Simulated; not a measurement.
# The substitutional impurity Bi_Zn in ZnGa2S4 (P-42m) at charge 0, part 2 of 2

Aim: the structure, spin and electronic states of Bi_Zn in ZnGa2S4 (P-42m) with charge 0. The model is a cell of 56 host atoms with 1 Zn taken out and 1 Bi put in.

Plane-wave PAW DFT, PBEsol; relaxation and single points of a defect supercell.

So far: Set-up; Relaxation, PBEsol.

## (3) Single point

Level of this step: plane-wave PAW DFT, PBEsol; single point of a neutral defect supercell on the structure relaxed with PBEsol.

The relaxed structure is kept and the sampling changed to a 2×2×2 shifted mesh. This run also reports how far each state near the gap is spread, and the spin density at the nuclei.

The sampling is now a 2×2×2 shifted mesh.

File q0_M1.point/input.yaml:

```yaml
crystal:
  checkpoint: "../q0_M1.relax.run"
  host: checkpoint
basis:
  ecutwfc: 420
  xc_grid: 2
hamiltonian:
  xc: pbesol
kpoints:
  mp_grid: { grid: [2, 2, 2], shift: [0.5, 0.5, 0.5] }
magnetization:
  spin_polarized: true
  initial_magnetization: 1
  spin_locking: { lock_magnetization: hard }
scf:
  occupations: { method: fermi_dirac, width: 0.01 }
  max_iter: 100
output:
  forces: true
  eigenvalues: true
  charged_corrections:
    epsilon: [6.37, 6.37, 6.3]
    static_epsilon: [9.81, 9.81, 9.2]
    defect_position: [0.5, 0.5, 0.5]
  eigenstates: { localisation: true }
  populations: true
  efg: {}
checkpoint:
  read: "../q0_M1.relax.run"
  write: "../q0_M1.point.run"
  compress: false
  write_wavefunctions: false
  write_every: 100000
```

The run is started by

```console
$ dft run input.yaml --threads 4 --pin off --max-ram 6594MiB --backend cpu --events-out ev --progress --plain --runs-dir out
```

Numbers of over 12 decimals in the logs are rounded to 6 here.

The program printed:

```text
[...]
crystal.checkpoint: the structure is that of <dir>, a `relax` run, at its step 6: its result, under pbesol at a charge of 0 e; 56 atoms read, 0 with a starting moment; crystal.structure_sha256 for this input is
Bi: output.efg is read without spin–orbit coupling, which moves field gradients at and beside such atoms by some per cent and up to a factor of two; PAW files take it under magnetization.noncollinear and magnetization.spin_orbit
[...]
Crystal: 56 atoms, lattice volume = 1133.260 Å³
Basis set: ecut = 420 eV, 22207 PW (Γ), exchange–correlation on 144×144×144 points (8 copies of the dense FFT grid, shifted against one another)
Bands: 306, of which v1, the nominal top of the filled ones, is band 250 counted from 1 (249 counted from 0)
Symmetry: 1 space group operations
[...]
k-points: 4 of 8 (time reversal used)
[...]
Stability of the state it starts from, as read at its close in the collinear treatment: not read negative (Ritz values of 1 − χ₀K, real part plus size of imaginary part, from 1.1 to 1.2, by its mixing steps under no symmetry); [...]
Starting moments: Σ|m| = 1 μB on 56 of 56 sites; this step starts from the density that it was given
[...]
iter 1 solved again at ethr=7.83e-5 eV; its pass at ethr=3.10e-3 eV (dr2=3.90e-1 eV) is discarded
[...]
SCF iter  10: F=-123454.021263 eV  HF=-123454.021263 eV  |F-HF|=2.04e-10  |Δ(HF+E_count)|=   2.24e-8  Δρ=2.42e-7 (↑2.42e-7 ↓2.38e-7)  dr2=4.22e-9  dr2_m=4.05e-11  M=1.000 μB ∫|m|=1.047 μB  ethr=5.92e-12  ⟨swp⟩=3.0  Hψ=5536  notcnv=0
SCF 1 converged in 10 iterations: F = -123454.021263 eV  dr2 = 4.22e-9
[...]
SCF converged after 10 iterations
[...]
Magnetization: 1.0000 μB (250.0000 up, 249.0000 down)
Absolute magnetization: 1.0154 μB (∫|ρ↑−ρ↓|, with the PAW one-centre terms)
[...]
Per-site moments (μB) at R_I (Å): [(0.000459185, 0.955945), (0.00879407, 0.940975), (0.00874189, 0.941014), [... 53 left out ...]
Free energy (F): -123454.021263 eV
[...]
Internal energy: -123454.019555 eV  (E = F + TS)
E sigma→0 (E₀):  -123454.020409 eV
Entropy (-TS):   -0.001708 eV (-0.030 meV/atom)
Fermi energy:    8.512347 (↑ 8.526798, ↓ 7.482163) eV
[...]
--- Forces (eV/Å), atoms counted from 1 ---
  atom   1  Zn    -0.00311283    -0.00089458     0.00350274
  atom   2  Ga    -0.02136256     0.02122699     0.02175862
  [... 8 atoms left out ...]
  atom  11  S     -0.05490080    -0.05071559     0.15299996
  [... 9 atoms left out ...]
  atom  21  S     -0.05667461     0.06049761    -0.15767983
  [... 2 atoms left out ...]
  atom  24  Ga     0.09773901    -0.08482908    -0.09030273
  [... 9 atoms left out ...]
  atom  34  S      0.05066209    -0.04892590    -0.15061254
  [... 9 atoms left out ...]
  atom  44  Ga    -0.08950219    -0.10059068     0.09057054
  atom  45  Ga    -0.10201267    -0.08315675     0.08567948
  [... 4 atoms left out ...]
  atom  50  Bi     0.00952470    -0.01114886     0.00247302
  atom  51  Ga     0.08422761    -0.09832616    -0.08439576
  atom  52  Ga    -0.10064927     0.08616547    -0.08928177
  [... 1 atom left out ...]
  atom  54  S      0.05393191     0.05439133     0.15168134
  [... 2 atoms left out ...]
  max |Σ_I F_I| component: 1.42e-6 eV/Å
--- PAW observables at the nuclei: V_zz in 10²¹ V/m², potentials from the cell's mean, atoms counted from 1 ---
  [... 20 lines on atoms farther from the defect left out ...]
  atom  11  S  V_zz =    +5.775415   η = 0.8921   by run symmetry: allowed
            electrostatic potential = -1633.074545 V   contact ρ = 19704.127034 e/Å³   contact ρ_s (e/Å³): all electrons +0.690727, valence +0.686224
  [... 18 lines on atoms farther from the defect left out ...]
  atom  21  S  V_zz =    +5.782201   η = 0.9010   by run symmetry: allowed
[...]
atom  24  Ga V_zz =    -2.393313   η = 0.7882   by run symmetry: allowed
[...]
atom  34  S  V_zz =    +5.787802   η = 0.8826   by run symmetry: allowed
[...]
atom  44  Ga V_zz =    -2.389573   η = 0.8067   by run symmetry: allowed
[...]
atom  45  Ga V_zz =    -2.400316   η = 0.7777   by run symmetry: allowed
[...]
atom  50  Bi V_zz =    -6.788243   η = 0.0447   by run symmetry: allowed
[...]
atom  51  Ga V_zz =    -2.382243   η = 0.7779   by run symmetry: allowed
[...]
atom  52  Ga V_zz =    -2.395935   η = 0.7962   by run symmetry: allowed
[...]
atom  54  S  V_zz =    +5.786989   η = 0.8870   by run symmetry: allowed
[...]
--- Band table (eV; the first three rows and the last of 8) ---
[...]
[... further k-points left out ...]
--- Löwdin populations: 56 sites ---
  site symbol       q [e]    m [muB]
     0     Zn     10.7060     0.0013
     1     Ga     12.7706     0.0235
  [... 8 atoms left out ...]
    10      S      6.1671     0.0261
  [... 9 atoms left out ...]
    20      S      6.1675     0.0269
  [... 2 atoms left out ...]
    23     Ga     12.7875     0.0276
  [... 9 atoms left out ...]
    33      S      6.1672     0.0257
  [... 9 atoms left out ...]
    43     Ga     12.7875     0.0280
    44     Ga     12.7875     0.0278
  [... 4 atoms left out ...]
    49     Bi     14.2476     0.1556
    50     Ga     12.7873     0.0275
    51     Ga     12.7876     0.0281
  [... 1 atom left out ...]
    53      S      6.1673     0.0263
  [... 2 atoms left out ...]
  spilling = 0.006438 (of n_electrons = 499.000000)
```

Wall time 4.5 min (4 threads of Arm Neoverse V1, shared host); peak memory 4.5 GiB.

The column dr2 measures how far the density is from self-consistency, as an energy; F and HF (Harris–Foulkes) agree once it is small.

Under PBEsol at a 2×2×2 shifted mesh the largest force component on this structure is 0.16 eV/Å, so it isn't at rest in these settings.

From eigenstates.tsv, first k-point; energies on the run's zero. The participation number counts the atoms that a state is spread over, of 56; bands count from 0.

| spin | band | energy (eV) | occupation | participation | largest share on | share |
| --- | --- | --- | --- | --- | --- | --- |
| down | 243 | 5.541 | 1.00 | 21.7 | S5 | 0.13 |
| down | 244 | 5.718 | 1.00 | 19.4 | S35 | 0.11 |
| down | 245 | 5.729 | 1.00 | 39.3 | S26 | 0.05 |
| down | 246 | 5.801 | 1.00 | 18.6 | S28 | 0.09 |
| down | 247 | 5.848 | 1.00 | 25.4 | S6 | 0.07 |
| down | 248 | 6.425 | 1.00 | 9.8 | S11 | 0.15 |
| down | 249 | 8.539 | 0.00 | 39.5 | Bi50 | 0.08 |
| down | 250 | 8.614 | 0.00 | 41.2 | Bi50 | 0.07 |
| down | 251 | 8.698 | 0.00 | 14.6 | Bi50 | 0.22 |
| down | 252 | 8.774 | 0.00 | 13.2 | Bi50 | 0.23 |
| down | 253 | 8.940 | 0.00 | 13.6 | Bi50 | 0.22 |
| up | 244 | 5.706 | 1.00 | 18.9 | S35 | 0.11 |
| up | 245 | 5.717 | 1.00 | 39.2 | S26 | 0.05 |
| up | 246 | 5.791 | 1.00 | 18.1 | S28 | 0.10 |
| up | 247 | 5.838 | 1.00 | 24.9 | S6 | 0.07 |
| up | 248 | 6.391 | 1.00 | 9.9 | S11 | 0.15 |
| up | 249 | 8.486 | 0.98 | 31.9 | Bi50 | 0.11 |
| up | 250 | 8.567 | 0.02 | 31.5 | Bi50 | 0.11 |
| up | 251 | 8.622 | 0.00 | 12.1 | Bi50 | 0.24 |
| up | 252 | 8.704 | 0.00 | 16.9 | Bi50 | 0.20 |
| up | 253 | 8.875 | 0.00 | 15.1 | Bi50 | 0.21 |
| up | 254 | 8.979 | 0.00 | 38.7 | Bi50 | 0.04 |

Under PBEsol at the first k-point of a 2×2×2 shifted mesh, the highest filled state is spin up, spread over 32 of 56 atoms, and the lowest empty one, 0.05 eV above it, is spin down, spread over 40 of 56 atoms.

Valence electrons by atom (Löwdin), nearest atoms first, with the excess over far atoms of the same element, which can also hold differences between inequivalent host sites (the log counts sites from 0):

| atom | distance from the centre (Å) | electrons | excess |
| --- | --- | --- | --- |
| Bi50 | 0.00 | 14.248 | - |
| S54 | 2.65 | 6.167 | -0.167 |
| S21 | 2.65 | 6.167 | -0.166 |
| S11 | 2.65 | 6.167 | -0.167 |
| S34 | 2.65 | 6.167 | -0.167 |
| Ga51 | 3.81 | 12.787 | 0.017 |
| Ga52 | 3.81 | 12.788 | 0.017 |
| Ga44 | 3.81 | 12.788 | 0.017 |

The largest moments in the atoms' spheres: Bi50 0.04, S21 0.02, S54 0.02, S11 0.02, S34 0.02, Ga52 0.01 μB.

Contact couplings A = (2/3) μ0 ge μB gN μN ρs / (2S h), for each element's most abundant magnetic isotope:

```
atom  isotope  distance from the centre (Å)  contact spin density (e/Å³)  A (MHz)
Ga23     69Ga                          6.36                         1.47    234.9
 Ga2     69Ga                          6.36                         1.47    234.8
Ga10     69Ga                          6.35                         1.47    234.7
Ga31     69Ga                          6.35                         1.47    234.6
Ga38     69Ga                          6.36                         1.47    233.9
 Ga3     69Ga                          6.36                         1.47    233.7
Ga16     69Ga                          6.36                         1.46    232.3
 Ga9     69Ga                          6.35                         1.46    232.3
Bi50    209Bi                          0.00                        -2.10   -227.3
Ga37     69Ga                          3.81                         1.40    223.3
```

From the caveats of place-levels on the PBEsol run of this state at a 2×2×2 shifted mesh, each cut to its opening words:

- charge 0 (1 μB): a band-filling correction moves a carrier to the host's band edge, which changes its energy by -0.308 eV
- charge 0 (1 μB): its sublattices stand up to 0.0065 Å off the host's, which by the two runs' forces adds about -0.01 eV to its energy against the host's, and moves the band [...]
- charge 0 (1 μB): its displacements don't fall off away from the defect: farther atoms stand 0.045 Å off the host's places

## (4) Summary of results

```json
{"charge": "0", "total moment": "1.00 μB, locked in the input", "energy gained in the first finished relaxation of this state as set up": "3.39 eV, from the randomly displaced start", "largest displacement from the ideal sites": "0.33 Å", "neighbours of Bi50": "S 2.65, S 2.65, S 2.65, S 2.65, Ga 3.81, Ga 3.81, Ga 3.81, Ga 3.81, Ga 3.81, Ga 3.81, Ga 3.81, Ga 3.81 Å", "move of Bi50 off its site": "0.00 Å", "highest filled state at the first k-point": "spin up, spread over 32 of 56 atoms", "lowest empty state at the first k-point": "0.05 eV above it, spin down, spread over 40 of 56 atoms"}
```

In words: At charge 0 the cell relaxes by 3.39 eV from its start (a figure that depends in part on that start) in its first finished relaxation; after the last one (PBEsol) atoms stand up to 0.33 Å from the ideal sites; at the first k-point the highest filled state is spread over 32 of 56 atoms and the lowest empty one lies 0.05 eV above it. place-levels (PBEsol) holds charge 0 at 1 μB, and puts (+1/0) at 2.03 eV (with band filling) and (0/−1) at 2.03 eV (with band filling) above the valence top, with a gap of 2.03 eV. The energy fell by 3.388 eV from the randomly displaced start; against the sites as typed, S34 ends farthest off, by 0.33 Å, once the mean shift is taken out. Under PBEsol at a 2×2×2 shifted mesh, the place-levels run that reads this state adds a band-filling term of -0.31 eV, which it does where it finds carriers beyond a band edge of the host. Under PBEsol the spin or a carrier reads as spread out; as far as it is, those hyperfine couplings shrink as the cell grows and aren't those of a centre alone. Limits: PBEsol makes the gap too small and tends to spread out bound carriers; spin–orbit coupling, which can matter with heavy atoms, is left out; force components of up to 0.16 eV/Å remain in a run at the final settings.

[Logs are printed without paths, hosts, clocks, repeated set-up lines and the standing remarks that a program may print on its own settings, such as how far it seeks lower states.]

[Hosts, paths, dates, database ids (printed as entryN), source tags and the programs' standing remarks are cut or masked in the printed files.]

[A defect's name tells the site on which it was built; relaxed atoms can leave that site.]

[For some hosts the program warned that the k-mesh of the response run may be too coarse for force constants and the static dielectric constant; such warnings are not shown here.]
